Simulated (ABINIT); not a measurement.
# A GW run on Selenium (P3_121, 3 atoms a cell) in ABINIT, with inputs changed

What do changed inputs do to GW on Selenium (P3_121, 3 atoms a cell)?

Method: PBE and many-body steps on it, plane waves, in ABINIT 10.8.3.

## (1) Starting point

Symmetry: P3_121, No. 152, trigonal system. Conventional cell: a = 4.366 Å, b = 4.366 Å, c = 4.954 Å, α = 90.00°, β = 90.00°, γ = 120.00°. Nearest to Se lie 2 Se at 2.37 Å.

The cell and positions come from the Crystallography Open Database and are kept as given unless a step says otherwise.

## (2) Screening, 3×3×2 mesh, 149 bands, screening to 152.4 eV

This step: ABINIT 10.8.3; RPA screening on PBE, plane waves, norm-conserving pseudopotentials.

The RPA dielectric matrix is built and inverted for each q.

Contents of run.abi:

```
acell 3*1.0 Angstrom
rprim 
  4.366199999998 0.000000000000 0.000000000000
  -2.183099999999 3.781240118002 0.000000000000
  0.000000000000 0.000000000000 4.953600000000
ntypat 1
znucl 34
natom 3
typat 1 1 1
xred 
  0.225400000000 -0.000000000000 0.333333333333
  -0.000000000000 0.225400000000 0.666666666667
  0.774600000000 0.774600000000 0.000000000000
pp_dirpath "pseudos"
pseudos "Se.upf"
ecut 48
ngkpt 3 3 2
nshiftk 1
shiftk 0 0 0
kptopt 1
chksymbreak 0
istwfk *1
occopt 1
irdwfk 1
optdriver 3
nband 149
ecuteps 5.6
inclvkb 2
awtr 1
symchi 1
indata_prefix "in"
outdata_prefix "out"
tmpdata_prefix "tmp"
```

Started as:

```sh
$ OMP_NUM_THREADS=1 mpirun -n 4 abinit run.abi > log
```

Log:

```text
.Version 10.8.3 of ABINIT. v10.8.2 released Aug 2026.

 Symmetries : space group P3_1 2 1 (#152); Bravais hP (primitive hexag.)
[... echo of the input left out ...]
== DATASET  1 ==================================================================
-   mpi_nproc: 4, omp_nthreads: 1 (-1 if OMP is not activated)

--- !DatasetInfo
iteration_state: {dtset: 1, }
dimensions: {natom: 3, nkpt: 6, mband: 149, nsppol: 1, nspinor: 1, nspden: 1, mpw: 8799, }
cutoff_energies: {ecut:  48.0, pawecutdg:  -1.0, }
electrons: {nelect:   7.20000000E+01, charge:   0.00000000E+00, occopt:   1.00000000E+00, tsmear:   1.00000000E-02, }

 SCREENING: Calculation of the susceptibility and dielectric matrices

 Based on a program developped by R.W. Godby, V. Olevano, G. Onida, and L. Reining.
 Incorporated in ABINIT by V. Olevano, G.-M. Rignanese, and M. Torrent.
.Using double precision arithmetic ; gwpc =  8

[... cell and pseudopotentials left out ...]
--------------------------------------------------------------------------------

 ==== K-mesh for the wavefunctions ====
 Number of points in the irreducible wedge :     6
[... list of points left out ...]
 Together with  6 symmetry operations and time-reversal symmetry
 yields    18 points in the full Brillouin Zone.

 ==== Q-mesh for the screening function ====
 Number of points in the irreducible wedge :     6
[... list of points left out ...]
 Together with  6 symmetry operations and time-reversal symmetry
 yields    18 points in the full Brillouin Zone.

 setmesh: FFT mesh size selected  =    32x   32x   45
          total number of points  =        46080

 vcoul_init : cutoff-mode = AUXILIARY_FUNCTION
 q-points for optical limit:   1
     1)      0.000010    0.000020    0.000030

- screening: taking advantage of time-reversal symmetry
- Maximum band index for partially occupied states nbvw = 36
- Remaining bands to be divided among processors   nbcw = 113
- Number of bands treated by each node ~28

 Number of electrons calculated from density =   72.0000; Expected =   72.0000
 average of density, n =  0.130460
 r_s =    1.2231
 omega_plasma =   34.8413 [eV]

 calculating chi0 at frequencies [eV] :
  1    0.000000E+00    0.000000E+00
  2    0.000000E+00    3.484128E+01

--------------------------------------------------------------------------------
  q-point number  1        q = ( 0.000000, 0.000000, 0.000000) [r.l.u.]
--------------------------------------------------------------------------------
[... chi0 elements left out ...]
 For q-point:  0.000010 0.000020 0.000030
  dielectric constant =  15.6735
  dielectric constant without local fields =  17.8230

  Average fulfillment of the sum rule on Im[epsilon] for q-point    1 :     31.41  [%]
[... wings left out ...]
  q-point number  2        q = ( 0.333333, 0.000000, 0.000000) [r.l.u.]
--------------------------------------------------------------------------------
[... chi0 elements left out ...]
  Average fulfillment of the sum rule on Im[epsilon] for q-point    2 :     33.94  [%]

 [... 4 further q-points ...]
```

Run time: 4.1 min. Hardware: 4 MPI ranks of Intel Xeon Platinum 8259CL at 2.50GHz (Skylake/Cascade Lake), shared host; peak memory 1.7 GiB; 16 min of CPU time.

This step gave:

* ε∞ with local fields, on this mesh, along the program's q direction: 15.67
* the same without local fields: 17.82
* plasma frequency: 34.84 eV
* plane waves in the screening matrix: 363

Local fields lower ε∞ by 12 %. On a Γ-centred mesh this coarse the value itself is usually too large, while a short band sum pulls it down.

## (3) Base

The self-energy is evaluated for the states that the input lists, and the levels follow from it, in one-shot runs by the linearised quasiparticle equation.

This step: G0W0 on PBE, plane waves, norm-conserving pseudopotentials.

Edit run.abi of step 2 so:

```diff
@@ -24,8 +24,17 @@
 irdwfk 1
-optdriver 3
+optdriver 4
 nband 149
+gwcalctyp 0
+ecutsigx 48
+symsigma 1
+nkptgw 2
+kptgw 
+  0.3333333333 0.3333333333 0.5000000000
+  0.0000000000 0.0000000000 0.0000000000
+bdgw 
+  35 39
+  34 38
 ecuteps 5.6
-inclvkb 2
-awtr 1
-symchi 1
+irdscr 1
+ppmodel 1
 indata_prefix "in"
```

Log:

```text
.Version 10.8.3 of ABINIT. v10.8.2 released Aug 2026.

 Symmetries : space group P3_1 2 1 (#152); Bravais hP (primitive hexag.)
[... echo of the input left out ...]
== DATASET  1 ==================================================================
-   mpi_nproc: 4, omp_nthreads: 1 (-1 if OMP is not activated)

--- !DatasetInfo
iteration_state: {dtset: 1, }
dimensions: {natom: 3, nkpt: 6, mband: 149, nsppol: 1, nspinor: 1, nspden: 1, mpw: 8799, }
cutoff_energies: {ecut:  48.0, pawecutdg:  -1.0, }
electrons: {nelect:   7.20000000E+01, charge:   0.00000000E+00, occopt:   1.00000000E+00, tsmear:   1.00000000E-02, }

 SIGMA: Calculation of the GW corrections

 Based on a program developped by R.W. Godby, V. Olevano, G. Onida, and L. Reining.
 Incorporated in ABINIT by V. Olevano, G.-M. Rignanese, and M. Torrent.
.Using double precision arithmetic ; gwpc =  8

[... cell and pseudopotentials left out ...]
--------------------------------------------------------------------------------

 ==== K-mesh for the wavefunctions ====
 Number of points in the irreducible wedge :     6
[... list of points left out ...]
 Together with  6 symmetry operations and time-reversal symmetry
 yields    18 points in the full Brillouin Zone.

 ==== Q-mesh for screening function ====
 Number of points in the irreducible wedge :     6
[... list of points left out ...]
 Together with  6 symmetry operations and time-reversal symmetry
 yields    18 points in the full Brillouin Zone.

 vcoul_init : cutoff-mode = AUXILIARY_FUNCTION
 q-points for optical limit:   1
     1)      0.000010    0.000020    0.000030
 setmesh: FFT mesh size selected  =    45x   45x   60
          total number of points  =       121500

 Number of electrons calculated from density =   72.0000; Expected =   72.0000
 average of density, n =  0.130460
 r_s =    1.2231
 omega_plasma =   34.8413 [eV]

 === KS Band Gaps ===
  >>>> For spin  1
   Minimum direct gap =   1.2655 [eV], located at k-point      :   0.3333  0.3333  0.5000
   Fundamental gap    =   1.2655 [eV], Top of valence bands at :   0.3333  0.3333  0.5000
                                       Bottom of conduction at :   0.3333  0.3333  0.5000
 SIGMA fundamental parameters:
 PLASMON POLE MODEL  1
 number of plane-waves for SigmaX                 8795
 number of plane-waves for SigmaC and W            363
 number of plane-waves for wavefunctions          8795
 number of bands                                   149
 number of independent spin polarizations            1
 number of spinorial components                      1
 number of k-points in IBZ                           6
 number of q-points in IBZ                           6
 number of symmetry operations                       6
 number of k-points in BZ                           18
 number of q-points in BZ                           18
 number of frequencies for dSigma/dE                 9
 frequency step for dSigma/dE [eV]                0.25
 number of omega for Sigma on real axis              0
 max omega for Sigma on real axis  [eV]           0.00
 zcut for avoiding poles [eV]                     0.10

 EPSILON^-1 parameters (SCR file):
 dimension of the eps^-1 matrix on file            363
 dimension of the eps^-1 matrix used               363
 number of plane-waves for wavefunctions          8795
 number of bands                                   149
 number of q-points in IBZ                           6
 number of frequencies                               2
 number of real frequencies                          1
 number of imag frequencies                          1

 matrix elements of self-energy operator (all in [eV])

 Perturbative Calculation

--- !SelfEnergy_ee
iteration_state: {dtset: 1, }
kpoint     : [   0.333,    0.333,    0.500, ]
spin       : 1
KS_gap     :    1.265
QP_gap     :    1.921
Delta_QP_KS:    0.655
data: !SigmaeeData |
     Band     E0 <VxcDFT>   SigX SigC(E0)      Z dSigC/dE  Sig(E)    E-E0       E
       35   4.063 -14.649 -16.594   1.691   0.782  -0.279 -14.847  -0.198   3.865
       36   4.063 -14.649 -16.594   1.691   0.782  -0.279 -14.847  -0.198   3.865
       37   5.328 -14.104  -9.979  -3.544   0.787  -0.271 -13.647   0.458   5.786
       38   7.001 -14.217  -9.622  -3.861   0.783  -0.277 -13.643   0.575   7.576
       39   7.001 -14.217  -9.622  -3.861   0.783  -0.277 -13.643   0.575   7.576

--- !SelfEnergy_ee
iteration_state: {dtset: 1, }
kpoint     : [   0.000,    0.000,    0.000, ]
spin       : 1
KS_gap     :    2.307
QP_gap     :    3.118
Delta_QP_KS:    0.812
data: !SigmaeeData |
     Band     E0 <VxcDFT>   SigX SigC(E0)      Z dSigC/dE  Sig(E)    E-E0       E
       34   2.238 -13.221 -16.292   2.559   0.768  -0.301 -13.615  -0.394   1.844
       35   2.238 -13.221 -16.292   2.559   0.768  -0.301 -13.615  -0.394   1.844
       36   3.870 -14.182 -16.767   2.207   0.777  -0.287 -14.476  -0.294   3.576
       37   6.177 -14.122  -9.738  -3.724   0.784  -0.276 -13.604   0.517   6.694
       38   6.177 -14.122  -9.738  -3.724   0.784  -0.276 -13.604   0.517   6.694

== END DATASET(S) ==============================================================
================================================================================

 -outvars: echo values of variables after computation  --------
           etotal      0.0000000000E+00
            nband         149
             nkpt           6
          spgroup         152
 [... the other variables as echoed above ...]

 Calculation completed.
```

It took 42 s on 4 MPI ranks; peak memory 1.3 GiB; 2.8 min of CPU time.

This step gave:

| Quantity | Value |
| --- | --- |
| G0W0 gap on the points computed | 1.921 eV |
| starting gap on the mesh | 1.265 eV |
| k of the valence top | 0.3333, 0.3333, 0.5 |
| k of the conduction bottom | 0.3333, 0.3333, 0.5 |
| Z at the valence top | 0.782 |
| Z at the conduction bottom | 0.787 |
| least direct G0W0 gap on the computed points | 1.921 eV |

The gap on the mesh goes from 1.27 eV to 1.92 eV, a correction of +0.66 eV.

## (4) Coulomb singularity

Edit run.abi of step 3 so:

```diff
@@ -39,2 +39,3 @@
 ppmodel 1
+gw_icutcoul 3
 indata_prefix "in"
```

Log:

```text
.Version 10.8.3 of ABINIT. v10.8.2 released Aug 2026.

 Symmetries : space group P3_1 2 1 (#152); Bravais hP (primitive hexag.)
[... echo of the input left out ...]
== DATASET  1 ==================================================================
-   mpi_nproc: 4, omp_nthreads: 1 (-1 if OMP is not activated)

--- !DatasetInfo
iteration_state: {dtset: 1, }
dimensions: {natom: 3, nkpt: 6, mband: 149, nsppol: 1, nspinor: 1, nspden: 1, mpw: 8799, }
cutoff_energies: {ecut:  48.0, pawecutdg:  -1.0, }
electrons: {nelect:   7.20000000E+01, charge:   0.00000000E+00, occopt:   1.00000000E+00, tsmear:   1.00000000E-02, }

 SIGMA: Calculation of the GW corrections

 Based on a program developped by R.W. Godby, V. Olevano, G. Onida, and L. Reining.
 Incorporated in ABINIT by V. Olevano, G.-M. Rignanese, and M. Torrent.
.Using double precision arithmetic ; gwpc =  8

[... cell and pseudopotentials left out ...]
--------------------------------------------------------------------------------

 ==== K-mesh for the wavefunctions ====
 Number of points in the irreducible wedge :     6
[... list of points left out ...]
 Together with  6 symmetry operations and time-reversal symmetry
 yields    18 points in the full Brillouin Zone.

 ==== Q-mesh for screening function ====
 Number of points in the irreducible wedge :     6
[... list of points left out ...]
 Together with  6 symmetry operations and time-reversal symmetry
 yields    18 points in the full Brillouin Zone.

 vcoul_init : cutoff-mode = CRYSTAL
 q-points for optical limit:   1
     1)      0.000010    0.000020    0.000030
 setmesh: FFT mesh size selected  =    45x   45x   60
          total number of points  =       121500

 Number of electrons calculated from density =   72.0000; Expected =   72.0000
[...]
number of omega for Sigma on real axis              0
 max omega for Sigma on real axis  [eV]           0.00
 zcut for avoiding poles [eV]                     0.10

 EPSILON^-1 parameters (SCR file):
 dimension of the eps^-1 matrix on file            363
 dimension of the eps^-1 matrix used               363
 number of plane-waves for wavefunctions          8795
 number of bands                                   149
 number of q-points in IBZ                           6
 number of frequencies                               2
 number of real frequencies                          1
 number of imag frequencies                          1

 matrix elements of self-energy operator (all in [eV])

 Perturbative Calculation

--- !SelfEnergy_ee
iteration_state: {dtset: 1, }
kpoint     : [   0.333,    0.333,    0.500, ]
spin       : 1
KS_gap     :    1.265
QP_gap     :    1.910
Delta_QP_KS:    0.644
data: !SigmaeeData |
     Band     E0 <VxcDFT>   SigX SigC(E0)      Z dSigC/dE  Sig(E)    E-E0       E
       35   4.063 -14.649 -16.270   1.540   0.787  -0.270 -14.713  -0.064   3.999
       36   4.063 -14.649 -16.270   1.540   0.787  -0.270 -14.713  -0.064   3.999
       37   5.328 -14.104  -9.979  -3.392   0.792  -0.263 -13.524   0.581   5.909
[...]
--- !SelfEnergy_ee
iteration_state: {dtset: 1, }
kpoint     : [   0.000,    0.000,    0.000, ]
spin       : 1
KS_gap     :    2.307
QP_gap     :    3.109
Delta_QP_KS:    0.802
data: !SigmaeeData |
     Band     E0 <VxcDFT>   SigX SigC(E0)      Z dSigC/dE  Sig(E)    E-E0       E
[...]
37   6.177 -14.122  -9.738  -3.572   0.789  -0.267 -13.481   0.641   6.818
       38   6.177 -14.122  -9.738  -3.572   0.789  -0.267 -13.481   0.641   6.818

== END DATASET(S) ==============================================================
================================================================================

 -outvars: echo values of variables after computation  --------
           etotal      0.0000000000E+00
            nband         149
             nkpt           6
          spgroup         152
 [... the other variables as echoed above ...]

 Calculation completed.
```

Run time: 46 s. Hardware: 4 MPI ranks; peak memory 1.3 GiB.

Numbers from this step:

* G0W0 gap on the points computed: 1.910 eV
* starting gap on the mesh: 1.265 eV
* k of the valence top: 0.3333, 0.3333, 0.5
* k of the conduction bottom: 0.3333, 0.3333, 0.5
* Z at the valence top: 0.787
* Z at the conduction bottom: 0.792
* least direct G0W0 gap on the computed points: 1.910 eV

Against G0W0 in ABINIT (3×3×2 mesh, 149 bands, screening to 152.4 eV, Godby-Needs plasmon pole), the gap moves by −0.011 eV.

## (5) The runs together

Times are wall times on 4 MPI ranks of Intel Xeon Platinum 8259CL at 2.50GHz (Skylake/Cascade Lake), shared host. The host was busy with other work, so they are no guide to cost. A run's time includes the screening step that it read.

| run | mesh | bands | screening cutoff (eV) | DFT gap (eV) | gap on the mesh (eV) | direct (eV) | ε∞ used | time |
| --- | --- | --- | --- | --- | --- | --- | --- | --- |
| base | 3×3×2 | 149 | 152.4 | 1.265 | 1.921 | 1.921 | 15.67 | 4.8 min |
| Coulomb singularity | 3×3×2 | 149 | 152.4 | 1.265 | 1.910 | 1.910 | 15.67 | 4.9 min |

## (6) Outcome

```yaml
base: 1.921 eV
coulomb_singularity: 1.910 eV
known_limits: not at the basis limit; no spin-orbit coupling; coarse k mesh
```

**Reading.** Coulomb singularity: −0.011 eV against base (keys changed: gw_icutcoul). Bands and cutoff are finite, so the gap is not at the basis limit. The miss can reach some tenths of an eV and take either sign; the mesh is an error of its own. In the G0W0 runs levels were corrected at 2 k points alone, so a gap called «on the mesh» is the least over those, and an edge elsewhere would be missed. The 3×3×2 mesh is coarse for this cell, which bears on the long-range parts of exchange and screening. The many-body steps are scalar-relativistic: spin-orbit coupling is not in them.

[Paths, hosts, dates, memory and timing lines, banners, echoed tables and standing remarks are left out of the program output.]

[Logs are printed without paths, hosts, clocks, repeated set-up lines and the standing remarks that a program may print on its own settings, such as how far it seeks lower states.]

[Runs of the session that timed out or met a known fault of the program may be left out.]

[Hosts, paths, dates, database ids (printed as entryN), source tags and the programs' standing remarks are cut or masked in the printed files.]

[G0W0 gaps are taken among the corrected bands and points alone; a level outside them can change the order at an edge.]

[Where the unnamed code stands beside ABINIT at settings called matched, ABINIT's density can come from a denser mesh and the files from another edition; pairs whose starting gaps differed by over 0.03 eV were left out, so agreement reads better than it is.]
